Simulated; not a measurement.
# One crystal, many levels of theory: SiO2 (Quartz), part 2 of 2

Wanted: a ladder of band gaps for SiO2 (Quartz), from density functionals to G0W0.

Density functionals, hybrids and G0W0, plane waves, PAW. Known limits of the many-body steps: finite bands, screening cutoff and k mesh; no spin-orbit coupling in G0W0.

So far. Step 6 (PBE0 on the 6×6×4 mesh): Over mesh and listed points the gap is 8.595 eV, from k = (0.333, 0.333, 0.000) to k = Γ. The least direct gap found is 8.900 eV, at k = (0.000, 0.000, 0.050). PBE0 against HSE06: 8.595 − 7.831 = +0.764 eV, with the same mesh, files and cutoff, and both edges at the same k points. Step 7 (DDH-PBE0 on the 6×6×4 mesh): Over mesh and listed points the gap is 10.247 eV, from k = (0.333, 0.333, 0.000) to k = Γ.

In doubt: masses and optical values from hybrid runs of this build are listed as unsure (steps 9, 10), which bears on the screening that GW takes from such a start.

## (8) G0W0@PBE, 6×6×4 mesh, 520 empty bands, screening to 160 eV

G0W0 replaces the xc potential by a self-energy built once from the orbitals of the start. Levels are corrected in the window of bands that the input names, at points of the mesh.

This step: G0W0 on PBE, plane waves, PAW.

Input file input.yaml:

```yaml
crystal:
  lattice:
    - [4.9158, 0.0, 0.0]
    - [-2.4579, 4.2572076799, 0.0]
    - [0.0, 0.0, 5.4091]
  atoms:
    - { symbol: Si, position: [0.5303, 0.0, 0.3333333333] }
    - { symbol: Si, position: [0.0, 0.5303, 0.6666666667] }
    - { symbol: Si, position: [0.4697, 0.4697, 0.0] }
    - { symbol: O, position: [0.1462, 0.4142, 0.881] }
    - { symbol: O, position: [0.5858, 0.732, 0.2143333333] }
    - { symbol: O, position: [0.268, 0.8538, 0.5476666667] }
    - { symbol: O, position: [0.4142, 0.1462, 0.119] }
    - { symbol: O, position: [0.732, 0.5858, 0.7856666667] }
    - { symbol: O, position: [0.8538, 0.268, 0.4523333333] }
kpoints:
  mp_grid: { grid: [6, 6, 4] }
hamiltonian:
  xc: pbe
scf:
  occupations: { method: fixed }
gw:
  n_empty_bands: 520
  ecut_chi: 160.0
  qp_bands: [v3, c3]
  qp_kpoints: band_edges
  screening: { model: contour_deformation }
```

On the command line:

```bash
dft run input.yaml --threads 3 --pin off --max-ram 92160MiB --backend cuda --events-out ev --progress --plain --runs-dir out --devices 1 --max-vram 13GiB
```

Numbers of over 12 decimals in the logs are rounded to 6 here.

The log of the run:

```text
GPUs: using 1 of 1 available (devices: 1).
[...]
GPU FFT provider: cuFFT
GPU libraries: cuBLAS 13.8.2, cuFFT 12.4.0, cuSOLVER 12.3.4
Crystal: 9 atoms, lattice volume = 113.199 Å³
Basis set: ecut = 420 eV, 2209 PW (Γ)
Bands: 33, of which v1, the nominal top of the filled ones, is band 24 counted from 1 (23 counted from 0)
Symmetry: 6 space group operations
[...]
k-points: 24 of 144 (time reversal used)
[...]
1    23      2.3105   -26.5718     4.0892   -20.5779  0.8057     0.3759     0.4058  root
[...]
22    24      2.3363   -26.5828     4.0671   -20.6214  0.8062     0.4128     0.4420  root
    22    25     11.4691    -9.8780    -4.1311   -15.7658  0.8471    13.2449    13.2258  root
    22    26     11.7830    -7.2892    -3.7370   -12.3412  0.8569    13.1083    13.0981  root
    22    27     12.1394    -8.4920    -3.8356   -13.8461  0.8502    13.6721    13.6579  root
[key lines of the parts left out:]
SCF converged after 6 iterations
Free energy (F): -5322.120281 eV
Fermi energy:    2.534941 eV
```

The job ended after 5.2 min (1 × NVIDIA H100 80GB HBM3 (shared by 6 runs) with 3 threads of AMD EPYC 7R13 (Zen 3), shared host; peak memory 2.8 GiB; 9.9 min of CPU time).

Numbers from this step:

```yaml
bands_summed: 544
rpa_eps_infinity_on_this_mesh_eigenvalues: 2.334, 2.334, 2.365
plane_waves_in_the_screening_matrix: 527
g0w0_gap_over_the_corrected_points: 8.992 eV
k_of_the_valence_top: 0.3333, 0.3333, 0
k_of_the_conduction_bottom: 0, 0, 0
starting_gap_on_the_mesh: 5.995 eV
z_at_the_valence_top: 0.8065
z_at_the_conduction_bottom: 0.8665
least_direct_g0w0_gap_over_the_corrected_points: 9.362 eV
```

Over 23 of 24 irreducible mesh points the G0W0 gap is 8.992 eV, from k = (0.333, 0.333, 0.000) to k = Γ. The PBE gap of this run on the mesh is 5.995 eV. The two states that bound the G0W0 gap lie that far apart at the start, so the correction of the gap is 8.992 − 5.995 = +2.997 eV.

## (9) G0W0@HSE06, 6×6×4 mesh, 241 empty bands, screening to 96 eV

This step: G0W0 on HSE06, plane waves, PAW.

Changes to input.yaml since step 8:

```diff
@@ -18,3 +18,3 @@
 hamiltonian:
-  xc: pbe
+  xc: hse06
 scf:
@@ -22,4 +22,4 @@
 gw:
-  n_empty_bands: 520
-  ecut_chi: 160.0
+  n_empty_bands: 241
+  ecut_chi: 96
   qp_bands: [v3, c3]
```

The log of the run:

```text
GPUs: using 1 of 1 available (devices: 1).
[...]
GPU FFT provider: cuFFT
GPU libraries: cuBLAS 13.8.2, cuFFT 12.4.0, cuSOLVER 12.3.4
Crystal: 9 atoms, lattice volume = 113.199 Å³
Basis set: ecut = 420 eV, 2209 PW (Γ)
Bands: 33, of which v1, the nominal top of the filled ones, is band 24 counted from 1 (23 counted from 0)
Symmetry: 6 space group operations
[...]
k-points: 24 of 144 (time reversal used)
[...]
1    22      0.6257   -26.5439     3.8706   -21.8514  0.8368    -0.2000    -0.1962  root
     1    23      0.9507   -26.5957     3.8517   -21.9478  0.8372     0.1509     0.1545  root
[...]
22    24      0.9850   -26.6166     3.8380   -21.9909  0.8377     0.1937     0.1972  root
    22    25     12.2130    -9.0977    -3.5921   -14.1496  0.8740    13.6823    13.6728  root
    22    26     12.3598    -6.3731    -3.2721   -10.7124  0.8833    13.4318    13.4270  root
    22    27     12.7812    -7.7772    -3.3343   -12.3948  0.8767    14.0718    14.0645  root
[key lines of the parts left out:]
Free energy (F): -5323.250994 eV
Fermi energy:    1.194887 eV
```

Wall time 2.6 min (1 × NVIDIA H100 80GB HBM3 (shared by 6 runs) with 3 threads); peak memory 2.3 GiB; 3.8 min of CPU time.

Numbers from this step:

```
bands summed                                    : 265
RPA ε∞ on this mesh (eigenvalues)               : 2.115, 2.115, 2.138
plane waves in the screening matrix             : 237
G0W0 gap over the corrected points              : 9.532 eV
k of the valence top                            : 0.3333, 0.3333, 0
k of the conduction bottom                      : 0, 0, 0
starting gap on the mesh                        : 7.831 eV
Z at the valence top                            : 0.8380
Z at the conduction bottom                      : 0.8898
least direct G0W0 gap over the corrected points : 9.915 eV
```

Over 23 of 24 irreducible mesh points the G0W0 gap is 9.532 eV, from k = (0.333, 0.333, 0.000) to k = Γ. The HSE06 gap of this run on the mesh is 7.831 eV. The two states that bound the G0W0 gap lie that far apart at the start, so the correction of the gap is 9.532 − 7.831 = +1.701 eV. G0W0@HSE06 against G0W0@PBE with 265 bands (a further run, in the table below): 9.532 − 8.766 = +0.766 eV, with the same mesh, files and cutoffs, and both edges at the same k points.

## (10) G0W0@PBE0, 6×6×4 mesh, 241 empty bands, screening to 96 eV

This step: G0W0 on PBE0, plane waves, PAW.

Changes to input.yaml since step 9:

```diff
@@ -18,3 +18,3 @@
 hamiltonian:
-  xc: hse06
+  xc: pbe0
 scf:
```

The log of the run:

```text
GPUs: using 1 of 1 available (devices: 1).
[...]
GPU FFT provider: cuFFT
GPU libraries: cuBLAS 13.8.2, cuFFT 12.4.0, cuSOLVER 12.3.4
Crystal: 9 atoms, lattice volume = 113.199 Å³
Basis set: ecut = 420 eV, 2209 PW (Γ)
Bands: 33, of which v1, the nominal top of the filled ones, is band 24 counted from 1 (23 counted from 0)
Symmetry: 6 space group operations
[...]
k-points: 24 of 144 (time reversal used)
[...]
1    22      0.2169   -26.5481     3.7443   -22.2666  0.8440    -0.3218    -0.3204  root
     1    23      0.5436   -26.5994     3.7268   -22.3608  0.8444     0.0304     0.0317  root
[...]
22    24      0.5777   -26.6210     3.7141   -22.4045  0.8448     0.0740     0.0752  root
    22    25     12.5920    -9.0784    -3.4845   -13.7462  0.8799    13.7809    13.7753  root
    22    26     12.7296    -6.3471    -3.1740   -10.3098  0.8890    13.5206    13.5183  root
    22    27     13.1611    -7.7629    -3.2319   -11.9972  0.8826    14.1676    14.1636  root
[key lines of the parts left out:]
Free energy (F): -5324.302564 eV
Fermi energy:    0.788937 eV
```

The job ended after 86 s (1 × NVIDIA H100 80GB HBM3 (shared by 6 runs) with 3 threads; peak memory 2.3 GiB; 2 min of CPU time).

This step gave:

```
bands summed                                    : 265
RPA ε∞ on this mesh (eigenvalues)               : 2.065, 2.065, 2.086
plane waves in the screening matrix             : 237
G0W0 gap over the corrected points              : 9.737 eV
k of the valence top                            : 0.3333, 0.3333, 0
k of the conduction bottom                      : 0, 0, 0
starting gap on the mesh                        : 8.595 eV
Z at the valence top                            : 0.8451
Z at the conduction bottom                      : 0.8949
least direct G0W0 gap over the corrected points : 10.12 eV
```

Over 23 of 24 irreducible mesh points the G0W0 gap is 9.737 eV, from k = (0.333, 0.333, 0.000) to k = Γ. The PBE0 gap of this run on the mesh is 8.595 eV. The two states that bound the G0W0 gap lie that far apart at the start, so the correction of the gap is 9.737 − 8.595 = +1.142 eV. G0W0@PBE0 against G0W0@HSE06 with 265 bands: 9.737 − 9.532 = +0.205 eV, with the same mesh, files and cutoffs, and both edges at the same k points.

## (11) All levels together

Each gap is the least one over the points named; times are wall times on shared hosts, not benchmarks. A G0W0 time includes the run's own self-consistent start. Runs with listed points see these and the mesh alone, so an edge that moves elsewhere is missed. Rows marked * are further runs, not shown as steps, whose inputs differ from the G0W0 step on the same start in the columns given; solver thresholds can differ too.

```
     level   mesh       files, cutoff  bands summed, screening                            points  gap (eV)            valence top  conduction bottom  least direct gap (eV)     time
       LDA  6×6×4  soft_2 PAW, 420 eV                        -            mesh and listed points     5.749  (0.333, 0.333, 0.000)                  Γ                  6.051    4.7 s
       PBE  6×6×4  soft_2 PAW, 420 eV                        -                     mesh and path     5.995  (0.333, 0.333, 0.000)                  Γ                  6.287     10 s
    r2SCAN  6×6×4  soft_2 PAW, 500 eV                        -            mesh and listed points     6.644  (0.333, 0.333, 0.000)                  Γ                  6.936     12 s
     HSE06  6×6×4  soft_2 PAW, 420 eV                        -            mesh and listed points     7.831  (0.333, 0.333, 0.000)                  Γ                  8.133     38 s
      PBE0  6×6×4  soft_2 PAW, 420 eV                        -            mesh and listed points     8.595  (0.333, 0.333, 0.000)                  Γ                  8.900     35 s
  DDH-PBE0  6×6×4  soft_2 PAW, 420 eV                        -            mesh and listed points    10.247  (0.333, 0.333, 0.000)                  Γ                 10.558     59 s
 G0W0@PBE*  6×6×4  soft_2 PAW, 420 eV               109, 48 eV  23 of 24 irreducible mesh points     8.728  (0.333, 0.333, 0.000)                  Γ                  9.113     36 s
 G0W0@PBE*  6×6×4  soft_2 PAW, 420 eV               265, 96 eV  23 of 24 irreducible mesh points     8.766  (0.333, 0.333, 0.000)                  Γ                  9.149     66 s
  G0W0@PBE  6×6×4  soft_2 PAW, 420 eV              544, 160 eV  23 of 24 irreducible mesh points     8.992  (0.333, 0.333, 0.000)                  Γ                  9.362  5.2 min
 G0W0@PBE*  3×3×2  soft_2 PAW, 420 eV               265, 96 eV    5 of 6 irreducible mesh points     8.782  (0.333, 0.333, 0.000)                  Γ                  9.164    9.9 s
G0W0@HSE06  6×6×4  soft_2 PAW, 420 eV               265, 96 eV  23 of 24 irreducible mesh points     9.532  (0.333, 0.333, 0.000)                  Γ                  9.915  2.6 min
 G0W0@PBE0  6×6×4  soft_2 PAW, 420 eV               265, 96 eV  23 of 24 irreducible mesh points     9.737  (0.333, 0.333, 0.000)                  Γ                 10.122     86 s
```

## (12) What came out

```json
{
 "LDA, over mesh and listed points": "5.749 eV",
 "PBE, over mesh and path": "5.995 eV",
 "r2SCAN, over mesh and listed points": "6.644 eV",
 "HSE06, over mesh and listed points": "7.831 eV",
 "PBE0, over mesh and listed points": "8.595 eV",
 "DDH-PBE0, over mesh and listed points": "10.247 eV",
 "G0W0@PBE (544 bands, 6×6×4), over 23 of 24 irreducible mesh points": "8.992 eV",
 "G0W0@HSE06, over 23 of 24 irreducible mesh points": "9.532 eV",
 "G0W0@PBE0, over 23 of 24 irreducible mesh points": "9.737 eV",
 "known limits": "finite bands, screening cutoff and k mesh; no spin-orbit coupling in G0W0"
}
```

What this shows: The rows run from 5.749 eV (LDA) to 10.247 eV (DDH-PBE0). They differ in mesh, plane-wave cutoff, bands and screening cutoff of G0W0 and the points over which the gap was sought as well as in level, so only pairs that share these are like for like. PBE against LDA: 5.995 − 5.749 = +0.246 eV, with the same mesh, files and cutoff, and both edges at the same k points. HSE06 against PBE: 7.831 − 5.995 = +1.836 eV, with the same mesh, files and cutoff, and both edges at the same k points. PBE0 against HSE06: 8.595 − 7.831 = +0.764 eV, with the same mesh, files and cutoff, and both edges at the same k points. DDH-PBE0 against PBE0: 10.247 − 8.595 = +1.652 eV, with the same mesh, files and cutoff, and both edges at the same k points. G0W0@HSE06 against G0W0@PBE with 265 bands: 9.532 − 8.766 = +0.766 eV, with the same mesh, files and cutoffs, and both edges at the same k points. G0W0@PBE0 against G0W0@HSE06 with 265 bands: 9.737 − 9.532 = +0.205 eV, with the same mesh, files and cutoffs, and both edges at the same k points. The dielectric-dependent hybrid took 0.406 of exact exchange, against 0.25 in PBE0. G0W0@PBE (544 bands, 6×6×4) moves the gap of its own start on the mesh by 8.992 − 5.995 = +2.997 eV, between the same two levels. Both edges that PBE shows over mesh and path lie at k points where levels were corrected. Levels at other points were not corrected, so a lower G0W0 gap elsewhere in the zone is not ruled out. G0W0@HSE06 moves the gap of its own start on the mesh by 9.532 − 7.831 = +1.701 eV, between the same two levels. Both edges that HSE06 shows over mesh and listed points lie at k points where levels were corrected. Levels at other points were not corrected, so a lower G0W0 gap elsewhere in the zone is not ruled out. G0W0@PBE0 moves the gap of its own start on the mesh by 9.737 − 8.595 = +1.142 eV, between the same two levels. Both edges that PBE0 shows over mesh and listed points lie at k points where levels were corrected. Levels at other points were not corrected, so a lower G0W0 gap elsewhere in the zone is not ruled out. For G0W0@PBE: from 109 bands and 48 eV to 544 bands and 160 eV the gap moves by 8.992 − 8.728 = +0.264 eV (rung by rung 8.728, 8.766, 8.992 eV); bands and screening cutoff rise together, so their parts are not told apart. A line in one over the bands through the two highest rungs gives 8.992 + (8.992 − 8.766) × 265 / (544 − 265) = 9.207 eV, and through the pair below 8.766 + (8.766 − 8.728) × 109 / (265 − 109) = 8.793 eV. The two differ by 0.414 eV, not under the 0.030 eV asked, so the law does not hold well over these rungs and the limit is not known. The other G0W0 rows are shown at one basis each (265 bands), so their distance from the limit is not known here. With the 3×3×2 mesh in place of the 6×6×4 mesh and all else as in the G0W0@PBE row with 265 bands, the gap differs by 8.782 − 8.766 = +0.016 eV, and that of the start by 5.995 − 5.995 = +0.000 eV. The G0W0 runs are scalar-relativistic. G0W0@PBE runs of this series with other atomic data on the same mesh, not shown as steps, give 8.778 eV (hard PAW, 930 eV, 265 bands, screening to 96 eV; the table's row with the same empty bands and screening cutoff has 8.766 eV); where bands and cutoffs differ too, the part of the files is not isolated.

[Paths, hosts, dates, memory and timing lines, banners, echoed tables and standing remarks are left out of the program output.]

[Logs are printed without paths, hosts, clocks, repeated set-up lines and the standing remarks that a program may print on its own settings, such as how far it seeks lower states.]

[Runs of the session that timed out or met a known fault of the program may be left out.]

[Cells called generated may have been cut or substituted from an entry of the Crystallography Open Database or the Materials Project.]

[Hosts, paths, dates, database ids (printed as entryN), source tags and the programs' standing remarks are cut or masked in the printed files.]

[Where an RPA ε∞ is given, it is that of the G0W0 mesh and is not shown converged in it. Names of k-points follow the symmetry that the program found, which can be lower than the space group named. Band edges on a path are those of the sampled points; other points can move an edge, and change direct to indirect where valleys lie close.]

[Hybrid gaps are those of their k-mesh and are not shown converged in it.]
